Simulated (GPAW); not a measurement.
# LiH: what the settings do to the optical spectrum, part 2 of 2

Settings are changed, step by step, from a base run on LiH. The cell comes from an older database entry, whose edges can differ from later determinations, mostly by under a per cent.

GPAW 26.7.0; DFT, LDA, plane-wave PAW (GPAW data sets), scalar-relativistic, RPA, optical limit.

So far, electronic dielectric constant ε∞, mean over x, y and z (by symmetry where fewer were run): step 4 (dielectric function, RPA) 4.31.

The database entry behind the starting cell differs from later determinations by our own check (the deuteride, about 0.2 % short), so it need not match the best structure at ambient conditions.

## (7) Long-range kernel, α = 0.35 with scissors of 0.5 eV (continued)

Level of this step: DFT, LDA, plane-wave PAW (GPAW data sets), scalar-relativistic, linear-response TDDFT with the long-range kernel, α = 0.35, optical limit (GPAW).

The Im ε has structure finer than the step of the table below, so its rows give means over 0.5 eV, whole bins alone (the curve runs from 0 to 29.3 eV). Peaks (eV: height): base run 3.51: 4.78, 4.07: 3.69, 4.52: 4.02, 6.02: 4.99, 7.10: 5.51, 8.45: 3.70; long-range kernel, α = 0.35 with scissors of 0.5 eV 4.02: 5.80, 4.56: 4.31, 5.03: 4.64, 6.49: 5.44, 7.55: 5.42, 8.96: 3.36.

The runs together. Table of Im ε by photon energy; means over each step:

| photon energy (eV) | base run | long-range kernel, α = 0.35 with scissors of 0.5 eV |
| --- | --- | --- |
| 0.5 | 0.0237 | 0.0197 |
| 1.0 | 0.0534 | 0.0431 |
| 1.5 | 0.102 | 0.0763 |
| 2.0 | 0.218 | 0.135 |
| 2.5 | 0.955 | 0.287 |
| 3.0 | 2.61 | 1.32 |
| 3.5 | 3.93 | 3.51 |
| 4.0 | 3.21 | 4.80 |
| 4.5 | 3.55 | 3.77 |
| 5.0 | 3.45 | 4.12 |
| 5.5 | 3.71 | 3.88 |
| 6.0 | 4.28 | 4.13 |
| 6.5 | 4.55 | 4.67 |
| 7.0 | 5.06 | 4.77 |
| 7.5 | 4.45 | 5.02 |
| 8.0 | 2.84 | 4.08 |
| 8.5 | 3.18 | 2.57 |
| 9.0 | 1.84 | 2.88 |
| 9.5 | 1.42 | 1.64 |
| 10.0 | 1.39 | 1.31 |
| 10.5 | 1.10 | 1.29 |
| 11.0 | 0.987 | 1.02 |
| 11.5 | 1.07 | 0.938 |
| 12.0 | 1.02 | 1.02 |
| 12.5 | 0.829 | 0.956 |
| 13.0 | 0.690 | 0.783 |
| 13.5 | 0.680 | 0.654 |
| 14.0 | 0.519 | 0.645 |
| 14.5 | 0.447 | 0.493 |
| 15.0 | 0.382 | 0.424 |
| 15.5 | 0.342 | 0.365 |
| 16.0 | 0.273 | 0.327 |
| 16.5 | 0.240 | 0.262 |
| 17.0 | 0.221 | 0.232 |
| 17.5 | 0.218 | 0.213 |
| 18.0 | 0.170 | 0.211 |
| 18.5 | 0.139 | 0.165 |
| 19.0 | 0.138 | 0.135 |
| 19.5 | 0.107 | 0.135 |
| 20.0 | 0.0938 | 0.105 |
| 20.5 | 0.0832 | 0.0916 |
| 21.0 | 0.0777 | 0.0815 |
| 21.5 | 0.0750 | 0.0763 |
| 22.0 | 0.0802 | 0.0735 |
| 22.5 | 0.0733 | 0.0790 |
| 23.0 | 0.0585 | 0.0724 |
| 23.5 | 0.0459 | 0.0579 |
| 24.0 | 0.0588 | 0.0458 |
| 24.5 | 0.0663 | 0.0584 |
| 25.0 | 0.0538 | 0.0659 |
| 25.5 | 0.0482 | 0.0535 |
| 26.0 | 0.0575 | 0.0481 |
| 26.5 | 0.0682 | 0.0575 |
| 27.0 | 0.0596 | 0.0677 |
| 27.5 | 0.0605 | 0.0593 |
| 28.0 | 0.0569 | 0.0601 |
| 28.5 | 0.0523 | 0.0564 |
| 29.0 | 0.0450 | 0.0517 |

ε∞ stays at 4.31, the main peak, at 7.08 eV before, now lies at 4.01 eV (another peak of like height takes the lead) and the centre of weight of the strongest loss peak goes from 15.0 to 15.5 eV, at about the same cost with the bands' step included (this step alone took 2.4 s, against 2.3 s). Kernel and scissors change together here, so their effects are mixed.

## (8) Fewer bands

Transitions reach only as high as the empty bands summed, and the bands left out also lower the static response.

This step: DFT, LDA, plane-wave PAW (GPAW data sets), scalar-relativistic, RPA, optical limit (GPAW 26.7.0).

File df.py:

```python
from gpaw.response.df import DielectricFunction

df = DielectricFunction('full.gpw', frequencies={'type': 'nonlinear', 'domega0': 0.03, 'omega2': 8},
                        ecut=80,
                        eta=0.15,
                        nbands=5,
                        txt='df.txt')
for direction in ['x']:
    df.get_dielectric_function(xc='RPA', direction=direction, filename=f'df_{direction}.csv')
```

Command:

```console
OMP_NUM_THREADS=1 python df.py
```

What it wrote:

```text
Using integrator: PointIntegrator
NonLinearFrequencyDescriptor(from 0.000 to 23.299 eV, 353 points)
Nonperiodic BCs:  [False False False]
Using integrator: PointIntegrator
NonLinearFrequencyDescriptor(from 0.000 to 23.299 eV, 353 points)
Nonperiodic BCs:  [False False False]

Calculating chi0 body with:
    Ground state adapter containing:
    Number of spins: 1
    Number of kpoints: 4096
    Number of irreducible kpoints: 145
    Number of completely occupied states: 1
    Number of partially occupied states: 1

    Linear response parametrization:
    q_c: [0.0, 0.0, 0.0]
[...]
Calculating chi0 optical extensions with:
    Ground state adapter containing:
    Number of spins: 1
    Number of kpoints: 4096
    Number of irreducible kpoints: 145
    Number of completely occupied states: 1
    Number of partially occupied states: 1

    Linear response parametrization:
    Number of frequency points: 353
    Planewave cutoff: 80.0
    Number of bands: 5
    Number of planewaves: 27
    Broadening (eta): 0.15
Integrating chi0 head and wings.

Symmetries of q_c:
    Direct symmetries (Uq -> q): 48
    Indirect symmetries (TUq -> q): 0
In total 48 allowed symmetries.

145 groups of equivalent kpoints. 96.4599609375% reduction.

Integral kind: spectral function wings
```

It took 1.9 s on 1 thread of Arm Neoverse V2, shared host; peak memory 0.15 GiB.

Read-outs, printed or worked out from the files:

* electronic dielectric constant ε∞, mean over x, y and z (by symmetry where fewer were run): 4.289
* main peak of Im epsilon, first axis: 7.082 eV

The runs together. Table of Im ε by photon energy; read off at these points:

| photon energy (eV) | base run | fewer bands |
| --- | --- | --- |
| 0.0 | 0 | 0 |
| 1.0 | 0.0527 | 0.0522 |
| 2.0 | 0.206 | 0.204 |
| 3.0 | 2.55 | 2.52 |
| 3.5 | 4.71 | 4.65 |
| 4.0 | 3.39 | 3.34 |
| 4.5 | 3.97 | 3.91 |
| 5.0 | 3.18 | 3.14 |
| 6.0 | 4.93 | 4.85 |
| 6.5 | 4.90 | 4.84 |
| 7.0 | 5.34 | 5.28 |
| 8.0 | 2.56 | 2.59 |
| 9.0 | 1.88 | 1.95 |
| 10.0 | 1.39 | 1.42 |
| 11.0 | 0.941 | 0.967 |
| 12.0 | 1.01 | 1.08 |
| 13.0 | 0.652 | 0.704 |
| 14.0 | 0.521 | 0.576 |
| 15.0 | 0.391 | 0.441 |
| 16.0 | 0.261 | - |
| 17.0 | 0.219 | - |
| 18.0 | 0.170 | - |
| 19.0 | 0.150 | - |
| 20.0 | 0.0982 | - |
| 21.0 | 0.0776 | - |
| 22.0 | 0.0815 | - |
| 23.0 | 0.0568 | - |
| 24.0 | 0.0577 | - |
| 25.0 | 0.0549 | - |
| 26.0 | 0.0571 | - |
| 27.0 | 0.0583 | - |
| 28.0 | 0.0560 | - |
| 29.0 | 0.0451 | - |

ε∞ goes from 4.31 to 4.29 and the main peak stays at 7.08 eV, at about the same cost with the bands' step included (this step alone took 1.9 s, against 2.3 s).

## (9) The ladder

Missteps, static runs and runs along another axis are left out of this table.

Times include the step that made the bands; memory is that of the last step alone.

Times are for 1 thread of Arm Neoverse V2, shared host. The series side by side:

| no. | run | main peak of Im epsilon, first axis (eV) | electronic dielectric constant ε∞, mean over x, y and z (by symmetry where fewer were run) | time | memory (GiB) |
| --- | --- | --- | --- | --- | --- |
| 1 | dielectric function, RPA | 7.075 | 4.306 | 14 s | 0.15 |
| 2 | local-field cutoff, 20 eV | 7.028 | 4.744 | 13 s | 0.14 |
| 3 | long-range kernel, α = 0.35 with scissors of 0.5 eV | 4.009 | 4.310 | 14 s | 0.15 |
| 4 | fewer bands | 7.082 | 4.289 | 13 s | 0.15 |

## (10) Results

| Quantity | Value |
| --- | --- |
| electronic dielectric constant ε∞, mean over x, y and z (by symmetry where fewer were run) (RPA) | 4.31 |
| main peak of Im epsilon, first axis | 7.08 eV |
| centre of weight of the strongest loss peak in the window, first axis | 15.0 eV |

**Reading.** ε∞, missteps apart, moves most in “local-field cutoff, 20 eV” (+10 %). It changes by under 1 % in “fewer bands” and “long-range kernel, α = 0.35 with scissors of 0.5 eV”. On the mesh the gap is 2.63 eV and the least direct gap 2.63 eV. In the base spectrum excitons and phonon-assisted transitions are missing; LDA gaps are as a rule too small, which pulls the onset down and ε∞ up. Long-range and bootstrap kernels model the attraction of electron and hole only roughly. The sum runs over mesh points, so small or evenly spaced maxima can still be ripples of the mesh. The curves end at 29 eV, about where the summed bands run out.

[Machine, clock and banner lines and Python warnings are left out of the logs.]

[Logs are printed without paths, hosts, clocks, repeated set-up lines and the standing remarks that a program may print on its own settings, such as how far it seeks lower states.]

[Hosts, paths, dates, database ids (printed as entryN), source tags and the programs' standing remarks are cut or masked in the printed files.]
